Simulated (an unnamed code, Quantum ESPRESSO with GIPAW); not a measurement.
## Solid-state NMR of KNbF6 by GIPAW

Aim: the magnetic shielding tensor of every site in KNbF6 and the field gradients at its nuclei.

Calculated with Quantum ESPRESSO with GIPAW 8.0dev (patched build); DFT, PBEsol, plane-wave PAW (pslibrary 1.0.0 recipes), scalar-relativistic, GIPAW; a patched development version of the program.

## Step 1: The structure

The structure is tetragonal, space group P4_2/mcm (No. 132). The conventional cell has a = 5.265 Å, b = 5.265 Å, c = 9.620 Å, α = 90.00°, β = 90.00°, γ = 90.00°. Nb has 6 F at 1.90 to 1.91 Å nearest. Nearest to K lie 8 F at 2.60 to 3.01 Å. F has 1 Nb at 1.90 Å and 1 K at 2.60 Å nearest. Nearest to F lie 1 Nb at 1.91 Å and 2 K at 3.01 Å. Farther neighbours and most contacts between anions are not listed.

The cell is a computed entry of the Materials Project; it need not be the form that is stable at ambient conditions.

This structure had its atoms relaxed beforehand (DFT, PBEsol, plane-wave PAW (pslibrary 1.0.0 recipes), Quantum ESPRESSO with GIPAW), starting from the database entry, since shieldings follow bond lengths closely.

## Step 2: Self-consistent run

GIPAW is a response on top of the ground state, so the wavefunctions come first. Their errors pass straight into the induced current, hence the tight threshold. No empty states are asked for: the response is solved without them. The mesh has a spacing of 0.40 Å⁻¹ at most. The PAW files were made with ld1.x from the pslibrary 1.0.0 recipes, with GIPAW reconstruction switched on (the recipe of F slightly mended, as the packaged one fails to give a sound file).

scf.in

```
&control
  calculation = 'scf'
  prefix = 'x'
  outdir = './tmp/'
  pseudo_dir = './'
/
&system
  ibrav = 0
  nat = 16
  ntyp = 3
  ecutwfc = 55
  ecutrho = 330
  nbnd = 64
/
&electrons
  conv_thr = 1.0d-10
  mixing_beta = 0.7
  electron_maxstep = 100
/
ATOMIC_SPECIES
  Nb 92.906 Nb.pbesol-spn-kjpaw_psl.1.0.0-gipaw.UPF
  K 39.098 K.pbesol-spn-kjpaw_psl.1.0.0-gipaw.UPF
  F 18.998 F.pbesol-n-kjpaw_psl.1.0.0-gipaw.UPF
CELL_PARAMETERS angstrom
  5.26510201 0.00000000 0.00000000
  0.00000000 5.26510201 0.00000000
  0.00000000 0.00000000 9.62034936
ATOMIC_POSITIONS crystal
  Nb 0.00000000 0.00000000 0.00000000
  Nb 0.00000000 0.00000000 0.50000000
  K 0.50000000 0.50000000 0.75000000
  K 0.50000000 0.50000000 0.25000000
  F 0.81759390 0.81759390 0.86133127
  F 0.81759390 0.18240610 0.63866873
  F 0.18240610 0.81759390 0.63866873
  F 0.18240610 0.18240610 0.86133127
  F 0.74306622 0.25693378 -0.00000000
  F 0.25693378 0.25693378 0.50000000
  F 0.74306622 0.74306622 0.50000000
  F 0.25693378 0.74306622 -0.00000000
  F 0.18240610 0.18240610 0.13866873
  F 0.81759390 0.81759390 0.13866873
  F 0.81759390 0.18240610 0.36133127
  F 0.18240610 0.81759390 0.36133127
K_POINTS automatic
  3 3 2 1 1 1
```

Launch:

```
mpirun -np 4 pw.x -nk 4 -in scf.in > scf.out
```

The log of the run:

```text
[...]
as large as its charge; the limit is 4.5
     Functions over the limit replaced by smooth ones with the moment of the charge, as mend_augmentation asks: 1
     This moves results (see INPUT_PW). Waves and levels in the save fit builds from 8.0dev_s219 on
     using ibrav=0 with symmetry is DISCOURAGED, use correct ibrav instead

     suboptimal parallelization: some nodes have no k-points

     bravais-lattice index     =            0
     lattice parameter (alat)  =       9.9496  a.u.
     unit-cell volume          =    1799.7038 (a.u.)^3
     number of atoms/cell      =           16
     number of atomic types    =            3
     number of electrons       =       128.00
     number of Kohn-Sham states=           64
     kinetic-energy cutoff     =      55.0000  Ry
     charge density cutoff     =     330.0000  Ry
     scf convergence threshold =      1.0E-10
     mixing beta               =       0.7000
     number of iterations used =            8  plain     mixing
     Exchange-correlation= SLA-PW-PSX-PSC
                           (   1   4  10   8   0   0   0)
[...]
Nb               13.00    92.90600     Nb( 1.00)
     K                 9.00    39.09800     K ( 1.00)
     F                 7.00    18.99800     F ( 1.00)

     16 Sym. Ops., with inversion, found ( 8 have fractional translation)
[...]
number of k points=     3
[...]
Dense  grid:   182081 G-vectors     FFT dimensions: (  60,  60, 108)

     Smooth grid:    99129 G-vectors     FFT dimensions: (  48,  48,  90)

     Check: negative core charge=   -0.000003

     Initial potential from superposition of free atoms

     starting charge     127.9605, renormalised to     128.0000
     Starting wfcs are   90 randomized atomic wfcs

     Self-consistent Calculation

     iteration #  1     ecut=    55.00 Ry     beta= 0.70
     Davidson diagonalization with overlap
     ethr =  1.00E-02,  avg # of iterations =  2.0

     total energy              =   -1588.20014915 Ry
     estimated scf accuracy    <       2.94542917 Ry

     iteration #  2     ecut=    55.00 Ry     beta= 0.70
     Davidson diagonalization with overlap
     ethr =  2.30E-03,  avg # of iterations =  5.3

     total energy              =   -1587.22223297 Ry
     estimated scf accuracy    <      13.04129464 Ry

     iteration #  3     ecut=    55.00 Ry     beta= 0.70
     Davidson diagonalization with overlap
     ethr =  2.30E-03,  avg # of iterations =  4.7

     total energy              =   -1589.83022929 Ry
     estimated scf accuracy    <       0.11247826 Ry

[...]
total energy              =   -1589.83328318 Ry
[...]
iteration # 14     ecut=    55.00 Ry     beta= 0.70
     Davidson diagonalization with overlap
     ethr =  8.55E-12,  avg # of iterations =  5.0

     total energy              =   -1589.83328318 Ry
     estimated scf accuracy    <          1.4E-09 Ry

     iteration # 15     ecut=    55.00 Ry     beta= 0.70
     Davidson diagonalization with overlap
     ethr =  1.12E-12,  avg # of iterations =  4.0

     End of self-consistent calculation
     [one-electron energies left out]

!    total energy              =   -1589.83328318 Ry
     total all-electron energy =    -20069.039866 Ry
     estimated scf accuracy    <          7.4E-12 Ry

     The total energy is the sum of the following terms:
     one-electron contribution =    -563.43778064 Ry
     hartree contribution      =     341.72602075 Ry
     xc contribution           =    -172.09531336 Ry
     ewald contribution        =    -530.19637502 Ry
     one-center paw contrib.   =    -665.82983490 Ry

     convergence has been achieved in  15 iterations
[...]
JOB DONE.
```

It took 53 s on 4 MPI ranks of Intel Xeon Platinum 8488C (Sapphire Rapids), shared host; peak memory 1.4 GiB.

It converged in 15 cycles to an estimated accuracy of 7e-12 Ry, on 3 irreducible k-points.

## Step 3: Shieldings

A uniform field breaks periodicity, so gipaw.x applies it as a wave of small q and takes the limit. It solves for the first-order states, builds the induced current and gets the field at each nucleus by Biot–Savart; the PAW spheres add what the smooth waves miss near the nuclei. pawproj makes the reconstruction use the PAW data sets' own projectors.

nmr.in

```
&inputgipaw
  job = 'nmr'
  prefix = 'x'
  tmp_dir = './tmp/'
  restart_mode = 'from_scratch'
  verbosity = 'low'
  q_gipaw = 0.01
  spline_ps = .true.
  conv_threshold = 1.0d-11
  use_nmr_macroscopic_shape = .false.
  pawproj(1) = .true.
  pawproj(2) = .true.
  pawproj(3) = .true.
/
```

Launch:

```
mpirun -np 4 gipaw.x -in nmr.in > nmr.out
```

The log of the run:

```text
[banner, memory and clock lines left out]
[a note of our patched build left out]

     Parallelizing q-star over 1 images

     IMPORTANT: XC functional enforced from input :
     Exchange-correlation= PBESOL
                           (   1   4  10   8   0   0   0)
     Any further DFT definition will be discarded
     Please, verify this is what you really want

     In Nb.pbesol-spn-kjpaw_psl.1.0.0-gipaw.UPF the largest augmentation function (projectors 6 and 6, L = 0) is 183.7 times
     as large as its charge; the limit is 4.5
     Functions over the limit replaced by smooth ones with the moment of the charge, as in the saved run: 1

     Check: negative core charge=   -0.000003
[...]
projs nearly linearly dependent: l=0  n1,n2= 1, 2  s=  0.99591813
[...]
projs nearly linearly dependent: l=0  n1,n2= 1, 2  s=  0.99583929
[...]
alpha_pv=    106.7350 eV

     spline_ps is .false., expect some extrapolation errors

     q-space interpolation up to    66.00 Rydberg

     GIPAW job: nmr
     NMR macroscopic correction: no
[...]
Computing the magnetic susceptibility     isolve=0    ethr=  0.1000E-10
     Starting from scratch
     k-point #    1 of     3      pool #  1    cpu time:       3.1
[...]
End of magnetic susceptibility calculation

     f-sum rule (1st term):
          -116.6178          0.0000          0.0000
             0.0000       -116.6178          0.0000
             0.0000          0.0000       -116.6202

     f-sum rule (2nd term):
            -4.4391          0.0000          0.0000
             0.0000         -4.4391          0.0000
             0.0000          0.0000         -4.4374

     f-sum rule (should be  -121.0266):
          -121.0569          0.0000          0.0000
             0.0000       -121.0569          0.0000
             0.0000          0.0000       -121.0576

[... susceptibilities left out ...]
     Contributions to the NMR chemical shifts: -------------------------------

     Macroscopic shape contribution in ppm:                    0.00
             0.0000          0.0000          0.0000
             0.0000          0.0000          0.0000
             0.0000          0.0000          0.0000

     Core contribution in ppm:

     Atom  1  Nb  pos: (  0.000000  0.000000  0.000000)  core sigma:        3780.76
     Atom  2  Nb  pos: (  0.000000  0.000000  0.913596)  core sigma:        3780.76
     Atom  3  K   pos: (  0.500000  0.500000  1.370394)  core sigma:        1192.38
     Atom  4  K   pos: (  0.500000  0.500000  0.456798)  core sigma:        1192.38
     Atom  5  F   pos: (  0.817594  0.817594  1.573817)  core sigma:         305.83
     Atom  6  F   pos: (  0.817594  0.182406  1.166970)  core sigma:         305.83
     Atom  7  F   pos: (  0.182406  0.817594  1.166970)  core sigma:         305.83
     Atom  8  F   pos: (  0.182406  0.182406  1.573817)  core sigma:         305.83
     Atom  9  F   pos: (  0.743066  0.256934  0.000000)  core sigma:         305.83
     Atom 10  F   pos: (  0.256934  0.256934  0.913596)  core sigma:         305.83
     Atom 11  F   pos: (  0.743066  0.743066  0.913596)  core sigma:         305.83
     Atom 12  F   pos: (  0.256934  0.743066  0.000000)  core sigma:         305.83
     Atom 13  F   pos: (  0.182406  0.182406  0.253374)  core sigma:         305.83
     Atom 14  F   pos: (  0.817594  0.817594  0.253374)  core sigma:         305.83
     Atom 15  F   pos: (  0.817594  0.182406  0.660221)  core sigma:         305.83
     Atom 16  F   pos: (  0.182406  0.817594  0.660221)  core sigma:         305.83

     Bare contribution in ppm:

     Atom  1  Nb  pos: (  0.000000  0.000000  0.000000)  bare sigma:        -117.87
[...]
Atom  2  Nb  pos: (  0.000000  0.000000  0.913596)  bare sigma:        -117.87
[...]
Atom  3  K   pos: (  0.500000  0.500000  1.370394)  bare sigma:         129.35
[...]
Atom  4  K   pos: (  0.500000  0.500000  0.456798)  bare sigma:         129.35
[...]
Atom  5  F   pos: (  0.817594  0.817594  1.573817)  bare sigma:          35.71
[...]
Atom  6  F   pos: (  0.817594  0.182406  1.166970)  bare sigma:          35.71
[...]
Atom  7  F   pos: (  0.182406  0.817594  1.166970)  bare sigma:          35.71
[...]
Atom  8  F   pos: (  0.182406  0.182406  1.573817)  bare sigma:          35.71
[...]
Atom  9  F   pos: (  0.743066  0.256934  0.000000)  bare sigma:          38.17
[...]
Atom 10  F   pos: (  0.256934  0.256934  0.913596)  bare sigma:          38.17
[...]
Atom 11  F   pos: (  0.743066  0.743066  0.913596)  bare sigma:          38.17
[...]
Atom 12  F   pos: (  0.256934  0.743066  0.000000)  bare sigma:          38.17
[...]
Atom 13  F   pos: (  0.182406  0.182406  0.253374)  bare sigma:          35.71
[...]
Atom 14  F   pos: (  0.817594  0.817594  0.253374)  bare sigma:          35.71
[...]
Atom 15  F   pos: (  0.817594  0.182406  0.660221)  bare sigma:          35.71
[...]
Atom  1  Nb  pos: (  0.000000  0.000000  0.000000)  para_oo sigma:         -29.73
[...]
Atom  2  Nb  pos: (  0.000000  0.000000  0.913596)  para_oo sigma:         -29.73
[...]
Atom  3  K   pos: (  0.500000  0.500000  1.370394)  para_oo sigma:          -1.25
[...]
Atom  4  K   pos: (  0.500000  0.500000  0.456798)  para_oo sigma:          -1.25
[...]
Atom  5  F   pos: (  0.817594  0.817594  1.573817)  para_oo sigma:           2.32
[...]
Atom  6  F   pos: (  0.817594  0.182406  1.166970)  para_oo sigma:           2.32
[...]
Atom  7  F   pos: (  0.182406  0.817594  1.166970)  para_oo sigma:           2.32
[...]
Atom  8  F   pos: (  0.182406  0.182406  1.573817)  para_oo sigma:           2.32
[...]
Atom  9  F   pos: (  0.743066  0.256934  0.000000)  para_oo sigma:           2.25
[...]
Atom 10  F   pos: (  0.256934  0.256934  0.913596)  para_oo sigma:           2.25
[...]
Atom 11  F   pos: (  0.743066  0.743066  0.913596)  para_oo sigma:           2.25
[...]
Atom 12  F   pos: (  0.256934  0.743066  0.000000)  para_oo sigma:           2.25
[...]
Atom 13  F   pos: (  0.182406  0.182406  0.253374)  para_oo sigma:           2.32
[...]
Atom 14  F   pos: (  0.817594  0.817594  0.253374)  para_oo sigma:           2.32
[...]
Atom 15  F   pos: (  0.817594  0.182406  0.660221)  para_oo sigma:           2.32
[...]
Atom 16  F   pos: (  0.182406  0.817594  0.660221)  para_oo sigma:           2.32
[...]
Paramagnetic US L_R Q_R contribution in ppm:

     Atom  1  Nb  pos: (  0.000000  0.000000  0.000000)  para_lq sigma:         940.69
[...]
Atom  2  Nb  pos: (  0.000000  0.000000  0.913596)  para_lq sigma:         940.69
[...]
Atom  3  K   pos: (  0.500000  0.500000  1.370394)  para_lq sigma:         103.97
[...]
Atom  4  K   pos: (  0.500000  0.500000  0.456798)  para_lq sigma:         103.97
[...]
Atom  5  F   pos: (  0.817594  0.817594  1.573817)  para_lq sigma:        -316.77
[...]
Atom  6  F   pos: (  0.817594  0.182406  1.166970)  para_lq sigma:        -316.77
[...]
Atom  7  F   pos: (  0.182406  0.817594  1.166970)  para_lq sigma:        -316.77
[...]
Atom  8  F   pos: (  0.182406  0.182406  1.573817)  para_lq sigma:        -316.77
[...]
Atom  9  F   pos: (  0.743066  0.256934  0.000000)  para_lq sigma:        -317.92
[...]
Atom 10  F   pos: (  0.256934  0.256934  0.913596)  para_lq sigma:        -317.92
[...]
Atom 11  F   pos: (  0.743066  0.743066  0.913596)  para_lq sigma:        -317.92
[...]
Atom 12  F   pos: (  0.256934  0.743066  0.000000)  para_lq sigma:        -317.92
[...]
Atom 13  F   pos: (  0.182406  0.182406  0.253374)  para_lq sigma:        -316.77
[...]
Atom 14  F   pos: (  0.817594  0.817594  0.253374)  para_lq sigma:        -316.77
[...]
Atom 15  F   pos: (  0.817594  0.182406  0.660221)  para_lq sigma:        -316.77
[...]
Atom 16  F   pos: (  0.182406  0.817594  0.660221)  para_lq sigma:        -316.77
[...]
Total NMR chemical shifts in ppm: ---------------------------------------
     (adopting the Simpson convention for anisotropy and asymmetry)-----------

     Atom  1  Nb  pos: (  0.000000  0.000000  0.000000)  Total sigma:         729.10
           741.0295          0.0722         -0.0000
             0.0722        741.0295         -0.0000
             0.0000          0.0000        705.2388

     Nb      1    anisotropy:    -35.79    eta:    0.0061
[...]
Atom  2  Nb  pos: (  0.000000  0.000000  0.913596)  Total sigma:         729.10
[... its tensor is left out ...]
     Atom  3  K   pos: (  0.500000  0.500000  1.370394)  Total sigma:        1238.46
          1242.6213         -0.0000          0.0000
             0.0000       1242.6213          0.0000
            -0.0000         -0.0000       1230.1318

     K       3    anisotropy:    -12.49    eta:    0.0000
[...]
Atom  4  K   pos: (  0.500000  0.500000  0.456798)  Total sigma:        1238.46
[... its tensor is left out ...]
     Atom  5  F   pos: (  0.817594  0.817594  1.573817)  Total sigma:          -0.05
           -29.5396        106.0082        140.6766
           106.0082        -29.5396        140.6766
           141.3565        141.3565         58.9364

     F       5    anisotropy:    401.06    eta:    0.0136
[...]
Atom  6  F   pos: (  0.817594  0.182406  1.166970)  Total sigma:          -0.05
[... its tensor is left out ...]
     Atom  7  F   pos: (  0.182406  0.817594  1.166970)  Total sigma:          -0.05
[... its tensor is left out ...]
     Atom  8  F   pos: (  0.182406  0.182406  1.573817)  Total sigma:          -0.05
[... its tensor is left out ...]
     Atom  9  F   pos: (  0.743066  0.256934  0.000000)  Total sigma:          13.27
            73.7529       -190.7728         -0.0000
          -190.7728         73.7529          0.0000
            -0.0000          0.0000       -107.7054

     F       9    anisotropy:    376.89    eta:    0.0371
[...]
Atom 10  F   pos: (  0.256934  0.256934  0.913596)  Total sigma:          13.27
[... its tensor is left out ...]
     Atom 11  F   pos: (  0.743066  0.743066  0.913596)  Total sigma:          13.27
[... its tensor is left out ...]
     Atom 12  F   pos: (  0.256934  0.743066  0.000000)  Total sigma:          13.27
[... its tensor is left out ...]
     Atom 13  F   pos: (  0.182406  0.182406  0.253374)  Total sigma:          -0.05
[... its tensor is left out ...]
     Atom 14  F   pos: (  0.817594  0.817594  0.253374)  Total sigma:          -0.05
[... its tensor is left out ...]
     Atom 15  F   pos: (  0.817594  0.182406  0.660221)  Total sigma:          -0.05
[... its tensor is left out ...]
     Atom 16  F   pos: (  0.182406  0.817594  0.660221)  Total sigma:          -0.05
[... its tensor is left out ...]
```

Elapsed: 4.8 min, on 4 MPI ranks; peak memory 0.9 GiB.

The f-sum rule is met to 0.031 of 121.0 (0.03 %). Converged shieldings require that this miss be small, but a small miss does not prove them. This build smooths some augmentation functions of the files as it reads them, which, it says, moves results; by how much was not measured here.

From the symmetric part of each tensor, with principal values σ11 ≤ σ22 ≤ σ33: σ_iso is their mean, the span is σ33 − σ11 and the skew 3(σ_iso − σ22)/span. (gipaw.x prints an anisotropy in another convention.)

```
site  atom no.  atoms in cell  σ_iso (ppm)  span (ppm)   skew
  Nb         1              2          729          36  -0.99
   K         3              2       1238.5        12.5  -1.00
F(1)         5              8          0.0       402.9   0.98
F(2)         9              4         13.3       381.5   0.95
```

The macroscopic shape term is switched off. For a spherical sample the valence susceptibility of this run would add about 4 ppm to every site, a rough estimate, since the susceptibility converges slowly and lacks part of the PAW terms. Differences within the crystal don't depend on it, but shieldings of different compounds can't be compared to better than a few ppm without it.

An axis of order three or more runs through K, so two principal values coincide and the skew is ±1. In this run the largest span is that of F(1) (site symmetry m), with principal values -135.5, -131.9 and 267.3 ppm. On F(1) the most shielded direction lies along its short bond to Nb: a field along the bond can't mix the bonding orbital with those across it, so the paramagnetic term is smallest there. On F(2) the most shielded direction lies along its short bond to Nb: a field along the bond can't mix the bonding orbital with those across it, so the paramagnetic term is smallest there.

How the isotropic values are made up (ppm). The core part is that of the free atom's core; bare is the current of the smooth valence states; the last two are what the PAW spheres add to the diamagnetic and the paramagnetic current:

```
site    core    bare  reconstruction, dia  reconstruction, para
  Nb  3780.8  -117.9                -16.6               -2917.2
   K  1192.4   129.3                 -3.5                 -79.8
F(1)   305.8    35.7                 42.9                -384.5
F(2)   305.8    38.2                 42.9                -373.6
```

[end of part 1 of 2]

[Banner, clock, file and message-heading lines were taken out of the pw.x and gipaw.x logs.]

[Logs are printed without paths, hosts, clocks, repeated set-up lines and the standing remarks that a program may print on its own settings, such as how far it seeks lower states.]

[Hosts, paths, dates, database ids (printed as entryN), source tags and the programs' standing remarks are cut or masked in the printed files.]

[Where no reference line passes its bar on scatter, no shift is given, so a measured shift of this compound may stand uncompared.]
